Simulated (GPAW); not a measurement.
## WO3 (Pm-3m): G0W0 on several meshes in GPAW

Aim: the GW shift of WO3 (Pm-3m) against the k mesh.

Calculated with GPAW 26.7.0; LDA and many-body steps on it, plane waves.

### 1. The structure

It takes space group Pm-3m (No. 221, cubic). The conventional cell has a = 3.806 Å, b = 3.806 Å, c = 3.806 Å, α = 90.00°, β = 90.00°, γ = 90.00°. Nearest to W lie 6 O at 1.90 Å. O has 2 W at 1.90 Å nearest. Farther neighbours and most contacts between anions are not listed.

Structure file:

```
W O
1.0
     3.80620    0.00000    0.00000
     0.00000    3.80620    0.00000
     0.00000    0.00000    3.80620
W O
1 3
Cartesian
  0.0000 0.0000 0.0000
  0.0000 0.0000 1.9031
  0.0000 1.9031 0.0000
  1.9031 0.0000 0.0000
```

The cell and positions are those that the Materials Project relaxed with its own functionals (PBE, PBE+U or r2SCAN), kept fixed. Spin-orbit coupling is left out unless a step names it.

### 2. Empty states on the mesh, 4×4×4 mesh, 364 bands

This step: GPAW 26.7.0; DFT, LDA, plane waves, PAW.

The sums over transitions need many empty states on a uniform mesh; this step solves for them.

run.py reads:

```python
import json
import numpy as np
from gpaw.mpi import world
from gpaw import GPAW

calc = GPAW('gs.gpw').fixed_density(kpts={'size': (4, 4, 4), 'gamma': True},
    parallel={'domain': 1, 'band': 1},
    txt='nscf.txt')
calc.diagonalize_full_hamiltonian(nbands=364)
calc.write('full.gpw', mode='all')
res = {}
kpts = calc.get_ibz_k_points()
res['kpts'] = kpts
res['eigenvalues'] = [calc.get_eigenvalues(kpt=k) for k in range(len(kpts))]
res['n_electrons'] = calc.get_number_of_electrons()

if world.rank == 0:
    with open('result.json', 'w') as f:
        json.dump(res, f, default=lambda x: x.tolist())
```

Launch:

```
> mpirun -n 4 gpaw python run.py
```

Numbers of over 12 decimals in the logs are rounded to 6 here.

The log of the run:

```text
Diagonalizing LCAO Hamiltonian
Converting LCAO to pw mode
convergence criteria:
- Maximum integral of absolute [eigenst]ate change: 4e-08 eV^2 / valence electron
maximum number of iterations: 100

SCF iterations
|iter     |     time |      energy | eigst |  dens |
|iter:   1|  |             | +0.66 |       |
|iter:   2|  |             | -0.72 |       |
|iter:   3|  |             | -1.68 |       |
|iter:   4|  |             | -3.45 |       |
|iter:   5|  |             | -5.02 |       |
|iter:   6|  |             | -6.46 |       |
|iter:   7|  |             | -7.54c|       |
SCF steps: 7
  __  _  _
 | _ |_)|_||  |
 |__||  | ||/\| - 26.7.0

Input parameters:
  mode=PW(ecut=600.0),
  convergence={'density': 1e-06, 'bands': -3},
  gpts=array([24, 24, 24]),
  kpts=MonkhorstPack(size=(4, 4, 4), gamma=True),
  maxiter=100,
  nbands=24,
  occupations=Occupations(name='fermi-dirac', width=0.001, fixmagmom=False),
  parallel={'domain': 1, 'band': 1},
  xc=XC(name='LDA')
Matrix size: 1839x1839
# Writing to full.gpw (mode='all')
  [... matrices ...]

timing:  # [seconds]
  Total: 18.149  # ━━━━━━━━━━━━━━━━━━━━━━━━━━━━━━━━━━━━━━━━━━━━━━━━━━━━━━━━━━
```

The job ended after 22 s (4 MPI ranks of Arm Neoverse V2, shared host; peak memory 1.8 GiB).

Numbers from this step:

```
gap                                                           : 0.4947 eV
k of the valence top                                          : 0.5, 0.5, 0.5
k of the conduction bottom                                    : 0, 0, 0
least direct gap                                              : 1.568 eV
k points computed                                             : 10
lowest point of the top converged band, above the valence top : 189.4029 eV
```

On this mesh the gap is 0.495 eV.

### 3. 4×4×4

G0W0 replaces the xc potential by the self-energy, built once from these orbitals. Only a window of levels is corrected, while the sums run over the empty bands that the input names.

This step: G0W0 on LDA, plane waves, PAW.

run.py reads:

```python
import json
import numpy as np
from gpaw.mpi import world
from gpaw.response.g0w0 import G0W0

gw = G0W0('full.gpw',
    filename='gw',
    kpts=[0, 9],
    bands=(14, 18),
    ecut=60,
    nbands=58,
    integrate_gamma='WS',
    ppa=True)
gw.calculate()
res = {mode: {k: v for k, v in r.items() if k != 'sigma_eskwn'}
       for mode, r in gw.all_results.items()}

if world.rank == 0:
    with open('result.json', 'w') as f:
        json.dump(res, f, default=lambda x: x.tolist())
```

Launch:

```
> mpirun -n 4 gpaw python run.py
```

The log of the run:

```text
Using integrator: PointIntegrator
FrequencyGridDescriptor(from 0.000+0.000j to 0.000+27.211j eV, 2 points)
Nonperiodic BCs:  [False False False]
Using integrator: PointIntegrator
FrequencyGridDescriptor(from 0.000+0.000j to 0.000+27.211j eV, 2 points)
Nonperiodic BCs:  [False False False]
  ___  _ _ _
 |   || | | |
 | | || | | |
 |__ ||_____|
 |___|

BZ k-points: Symmetries present (total): 48

  [... matrices ...]
64 k-points: 4 x 4 x 4 Monkhorst-Pack grid + [1/8,1/8,1/8]
10 k-points in the irreducible part of the Brillouin zone
       k-points in crystal coordinates                weights
   0:     0.00000000    0.00000000    0.00000000          1/64
   1:     0.25000000    0.00000000    0.00000000          6/64
   2:     0.25000000    0.25000000    0.00000000         12/64
   3:     0.25000000    0.25000000    0.25000000          8/64
   4:     0.50000000    0.00000000    0.00000000          3/64
   5:     0.50000000    0.25000000    0.00000000         12/64
   6:     0.50000000    0.25000000    0.25000000         12/64
   7:     0.50000000    0.50000000    0.00000000          3/64
   8:     0.50000000    0.50000000    0.25000000          6/64
   9:     0.50000000    0.50000000    0.50000000          1/64

Distributing spins, k-points and bands (1 x 2 x 4) over 4 processes
Number of blocks: 1

Quasi particle states:
k-points (IBZ indices): [0, 9]
Band range: (14, 18)
  [... matrices ...]
Computational parameters:
Plane wave cut-off: 60 eV
Number of bands: 58
Coulomb cutoff: None
Broadening: 0.1 eV

fxc modes: GW
Kernel: RPA
Using Godby-Needs plasmon-pole approximation:
  Fitting energy: i*E0, E0 = 1.000 Hartree
Summing all q:

Calculating screened Coulomb potential
No Coulomb truncation
FrequencyGridDescriptor(from 0.000+0.000j to 0.000+27.211j eV, 2 points)
Removing empty qpoint cache files...

Calculating chi0 body with:
    Ground state adapter containing:
    Number of spins: 1
    Number of kpoints: 64
    Number of irreducible kpoints: 10
    Number of completely occupied states: 16
    Number of partially occupied states: 16
    Occupied states memory: 3.375 M / cpu

    Linear response parametrization:
    q_c: [0.0, 0.0, 0.0]
    Number of frequency points: 2
    Planewave cutoff: 60.0
    Number of bands: 58
    Number of planewaves: 57
    Broadening (eta): 1e-06
    comm.size: 4
    kncomm.size: 4
    blockcomm.size: 1

    Memory estimate of potentially large arrays:
        chi0_wGG: 0.099152 M / cpu
Integrating chi0 body.

Symmetries of q_c:
    Direct symmetries (Uq -> q): 48
    Indirect symmetries (TUq -> q): 0
In total 48 allowed symmetries.

  [... matrices ...]
10 groups of equivalent kpoints. 84.375% reduction.

Integral kind: response function
Integrating chi0 head and wings.

Symmetries of q_c:
    Direct symmetries (Uq -> q): 48
    Indirect symmetries (TUq -> q): 0
In total 48 allowed symmetries.

  [... matrices ...]
10 groups of equivalent kpoints. 84.375% reduction.

Integral kind: response function wings

Calculating chi0 body with:
    Ground state adapter containing:
    Number of spins: 1
    Number of kpoints: 64
    Number of irreducible kpoints: 10
    Number of completely occupied states: 16
    Number of partially occupied states: 16
    Occupied states memory: 3.375 M / cpu

    Linear response parametrization:
[... the further q-points ...]

Results:
f:      Occupation numbers
eps:     KS-eigenvalues [eV]
vxc:     KS vxc [eV]
exx:     Exact exchange [eV]
sigma:   Self-energies [eV]
dsigma:  Self-energy derivatives
Z:       Renormalization factors
qp:      QP-energies [eV]

k-point 0 (0): (0.000, 0.000, 0.000)                GW
band       f     eps     vxc     exx   sigma  dsigma       Z      qp
                                                                   GW
  14   1.000   1.694 -21.649 -26.205   5.098  -0.313   0.761   2.107
  15   1.000   1.694 -21.649 -26.205   5.098  -0.313   0.761   2.107
  16   0.000   3.262 -20.539 -15.518  -3.224  -0.234   0.810   4.719
  17   0.000   3.262 -20.539 -15.518  -3.224  -0.234   0.810   4.719

k-point 1 (9): (0.500, 0.500, 0.500)                GW
band       f     eps     vxc     exx   sigma  dsigma       Z      qp
                                                                   GW
  14   1.000   2.767 -21.599 -26.297   5.307  -0.340   0.747   3.222
  15   1.000   2.767 -21.599 -26.297   5.307  -0.340   0.747   3.221
  16   0.000   8.201 -24.000 -16.924  -4.658  -0.288   0.776  10.078
  17   0.000   8.201 -24.000 -16.924  -4.658  -0.288   0.776  10.077
```

The job ended after 17 s (4 MPI ranks; peak memory 1.4 GiB).

Numbers from this step:

* G0W0 gap on the points computed: 1.497 eV
* least direct G0W0 gap on the computed points: 2.612 eV
* Z at the valence top: 0.7465
* Z at the conduction bottom: 0.8104
* starting gap on the mesh: 0.4947 eV
* k of the valence top: 0.5, 0.5, 0.5
* k of the conduction bottom: 0, 0, 0

The gap on the mesh goes from 0.49 eV to 1.50 eV, a correction of +1.00 eV.

### 4. Empty states on the mesh, 6×6×6 mesh, 68 bands

This step: DFT, LDA, plane waves, PAW.

run.py reads:

```python
import json
import numpy as np
from gpaw.mpi import world
from gpaw import GPAW

calc = GPAW('gs.gpw').fixed_density(kpts={'size': (6, 6, 6), 'gamma': True},
    nbands=79,
    convergence={'bands': 68},
    txt='nscf.txt')
calc.write('full.gpw', mode='all')
res = {}
kpts = calc.get_ibz_k_points()
res['kpts'] = kpts
res['eigenvalues'] = [calc.get_eigenvalues(kpt=k) for k in range(len(kpts))]
res['n_electrons'] = calc.get_number_of_electrons()

if world.rank == 0:
    with open('result.json', 'w') as f:
        json.dump(res, f, default=lambda x: x.tolist())
```

Launch:

```
> mpirun -n 4 gpaw python run.py
```

The log of the run:

```text
Diagonalizing LCAO Hamiltonian
Converting LCAO to pw mode
convergence criteria:
- Maximum integral of absolute [eigenst]ate change: 4e-08 eV^2 / valence electron
maximum number of iterations: 100

SCF iterations
|iter     |     time |      energy | eigst |  dens |
|iter:   1|  |             | +3.76 |       |
|iter:   2|  |             | +2.51 |       |
|iter:   3|  |             | +1.28 |       |
[...]
|iter:  13|  |             | -6.79 |       |
|iter:  14|  |             | -7.29 |       |
|iter:  15|  |             | -7.82c|       |
SCF steps: 15
  __  _  _
 | _ |_)|_||  |
 |__||  | ||/\| - 26.7.0

Input parameters:
  mode=PW(ecut=600.0),
  convergence={'bands': 68},
  gpts=array([24, 24, 24]),
  kpts=MonkhorstPack(size=(6, 6, 6), gamma=True),
  maxiter=100,
  nbands=79,
  occupations=Occupations(name='fermi-dirac', width=0.001, fixmagmom=False),
  parallel={},
  xc=XC(name='LDA')
# Writing to full.gpw (mode='all')
  [... matrices ...]

timing:  # [seconds]
  Total: 0.039  # ━━━━━━━━━━━━━━━━━━━━━━━━━━━━━━━━━━━━━━━━━━━━━━━━━━━━━━━━━━━
```

Wall time 17 s (4 MPI ranks); peak memory 0.79 GiB.

This step gave:

| Quantity | Value |
| --- | --- |
| gap | 0.4947 eV |
| k of the valence top | 0.5, 0.5, 0.5 |
| k of the conduction bottom | 0, 0, 0 |
| least direct gap | 1.568 eV |
| k points computed | 20 |
| lowest point of the top converged band, above the valence top | 49.73 eV |

On this mesh the gap is 0.495 eV.

### 5. 6×6×6

This step: G0W0 on LDA, plane waves, PAW.

run.py reads:

```python
import json
import numpy as np
from gpaw.mpi import world
from gpaw.response.g0w0 import G0W0

gw = G0W0('full.gpw',
    filename='gw',
    kpts=[0, 19],
    bands=(14, 18),
    ecut=60,
    nbands=58,
    integrate_gamma='WS',
    ppa=True)
gw.calculate()
res = {mode: {k: v for k, v in r.items() if k != 'sigma_eskwn'}
       for mode, r in gw.all_results.items()}

if world.rank == 0:
    with open('result.json', 'w') as f:
        json.dump(res, f, default=lambda x: x.tolist())
```

Launch:

```
> mpirun -n 4 gpaw python run.py
```

The log of the run:

```text
Using integrator: PointIntegrator
FrequencyGridDescriptor(from 0.000+0.000j to 0.000+27.211j eV, 2 points)
Nonperiodic BCs:  [False False False]
Using integrator: PointIntegrator
FrequencyGridDescriptor(from 0.000+0.000j to 0.000+27.211j eV, 2 points)
Nonperiodic BCs:  [False False False]
  ___  _ _ _
 |   || | | |
 | | || | | |
 |__ ||_____|
 |___|

BZ k-points: Symmetries present (total): 48

  [... matrices ...]
216 k-points: 6 x 6 x 6 Monkhorst-Pack grid + [1/12,1/12,1/12]
20 k-points in the irreducible part of the Brillouin zone
       k-points in crystal coordinates                weights
   0:     0.00000000    0.00000000    0.00000000          1/216
   1:     0.16666667    0.00000000    0.00000000          6/216
   2:     0.16666667    0.16666667    0.00000000         12/216
[...]
9:     0.33333333    0.33333333    0.33333333          8/216
          ...
  19:     0.50000000    0.50000000    0.50000000          1/216

Distributing spins, k-points and bands (1 x 2 x 4) over 4 processes
Number of blocks: 1

Quasi particle states:
k-points (IBZ indices): [0, 19]
Band range: (14, 18)
  [... matrices ...]
Computational parameters:
Plane wave cut-off: 60 eV
Number of bands: 58
Coulomb cutoff: None
Broadening: 0.1 eV

fxc modes: GW
Kernel: RPA
Using Godby-Needs plasmon-pole approximation:
  Fitting energy: i*E0, E0 = 1.000 Hartree
Summing all q:

Calculating screened Coulomb potential
No Coulomb truncation
FrequencyGridDescriptor(from 0.000+0.000j to 0.000+27.211j eV, 2 points)
Removing empty qpoint cache files...

Calculating chi0 body with:
    Ground state adapter containing:
    Number of spins: 1
    Number of kpoints: 216
    Number of irreducible kpoints: 20
    Number of completely occupied states: 16
[...]
Number of frequency points: 2
    Planewave cutoff: 60.0
    Number of bands: 58
    Number of planewaves: 57
    Broadening (eta): 1e-06
    comm.size: 4
    kncomm.size: 4
    blockcomm.size: 1

    Memory estimate of potentially large arrays:
        chi0_wGG: 0.099152 M / cpu
Integrating chi0 body.

Symmetries of q_c:
    Direct symmetries (Uq -> q): 48
    Indirect symmetries (TUq -> q): 0
In total 48 allowed symmetries.

  [... matrices ...]
20 groups of equivalent kpoints. 90.740741% reduction.

Integral kind: response function
Integrating chi0 head and wings.

Symmetries of q_c:
    Direct symmetries (Uq -> q): 48
    Indirect symmetries (TUq -> q): 0
In total 48 allowed symmetries.

  [... matrices ...]
20 groups of equivalent kpoints. 90.740741% reduction.

Integral kind: response function wings

Calculating chi0 body with:
    Ground state adapter containing:
    Number of spins: 1
    Number of kpoints: 216
    Number of irreducible kpoints: 20
    Number of completely occupied states: 16
    Number of partially occupied states: 16
[... the further q-points ...]

Results:
f:      Occupation numbers
eps:     KS-eigenvalues [eV]
vxc:     KS vxc [eV]
exx:     Exact exchange [eV]
sigma:   Self-energies [eV]
dsigma:  Self-energy derivatives
Z:       Renormalization factors
qp:      QP-energies [eV]

k-point 0 (0): (0.000, 0.000, 0.000)                GW
band       f     eps     vxc     exx   sigma  dsigma       Z      qp
                                                                   GW
  14   1.000   1.694 -21.649 -26.087   5.004  -0.325   0.755   2.121
  15   1.000   1.694 -21.649 -26.087   5.004  -0.325   0.755   2.121
  16   0.000   3.262 -20.539 -15.707  -3.050  -0.232   0.812   4.708
[...]
k-point 1 (19): (0.500, 0.500, 0.500)                GW
band       f     eps     vxc     exx   sigma  dsigma       Z      qp
                                                                   GW
[...]
16   0.000   8.201 -24.000 -16.941  -4.629   0.219   1.280  11.312
  17   0.000   8.201 -24.000 -16.941  -4.629   0.219   1.280  11.312
```

It took 66 s on 4 MPI ranks; peak memory 1.9 GiB.

This step gave:

```
G0W0 gap on the points computed              : 1.478 eV
least direct G0W0 gap on the computed points : 2.588 eV
Z at the valence top                         : 0.7459
Z at the conduction bottom                   : 0.8120
starting gap on the mesh                     : 0.4947 eV
k of the valence top                         : 0.5, 0.5, 0.5
k of the conduction bottom                   : 0, 0, 0
```

Against G0W0 in GPAW (4×4×4 mesh, 58 bands, screening to 60 eV, Godby-Needs plasmon pole), the gap moves by −0.019 eV.

### 6. The runs together

Times are wall times on 4 MPI ranks of Arm Neoverse V2, shared host, good to a factor of about two.

| run | mesh | bands | screening cutoff (eV) | DFT gap (eV) | gap on the mesh (eV) | direct (eV) | time |
| --- | --- | --- | --- | --- | --- | --- | --- |
| 4×4×4 | 4×4×4 | 58 | 60 | 0.495 | 1.497 | 2.612 | 17 s |
| 6×6×6 | 6×6×6 | 58 | 60 | 0.495 | 1.478 | 2.588 | 66 s |

### 7. Results

- 4×4×4: 1.497 eV
- 6×6×6: 1.478 eV
- known limits: not at the basis limit; no spin-orbit coupling; coarse k mesh

**Reading.** 6×6×6: −0.019 eV against 4×4×4. Bands and cutoff are finite, so the gap is not at the basis limit. The miss can reach some tenths of an eV and take either sign; the mesh is an error of its own. These stock PAW sets were not made for GW; the filled d or f shell of W lies in the frozen core, which bears on start and correction. In the G0W0 runs levels were corrected at 2 k points alone, so a gap called «on the mesh» is the least over those, and an edge elsewhere would be missed. The 4×4×4 mesh is coarse for this cell, which bears on the long-range parts of exchange and screening. The many-body steps are scalar-relativistic: spin-orbit coupling is not in them.

[Paths, hosts, dates, memory and timing lines, banners, echoed tables and standing remarks are left out of the program output.]

[Logs are printed without paths, hosts, clocks, repeated set-up lines and the standing remarks that a program may print on its own settings, such as how far it seeks lower states.]

[Runs of the session that timed out or met a known fault of the program may be left out.]

[Hosts, paths, dates, database ids (printed as entryN), source tags and the programs' standing remarks are cut or masked in the printed files.]
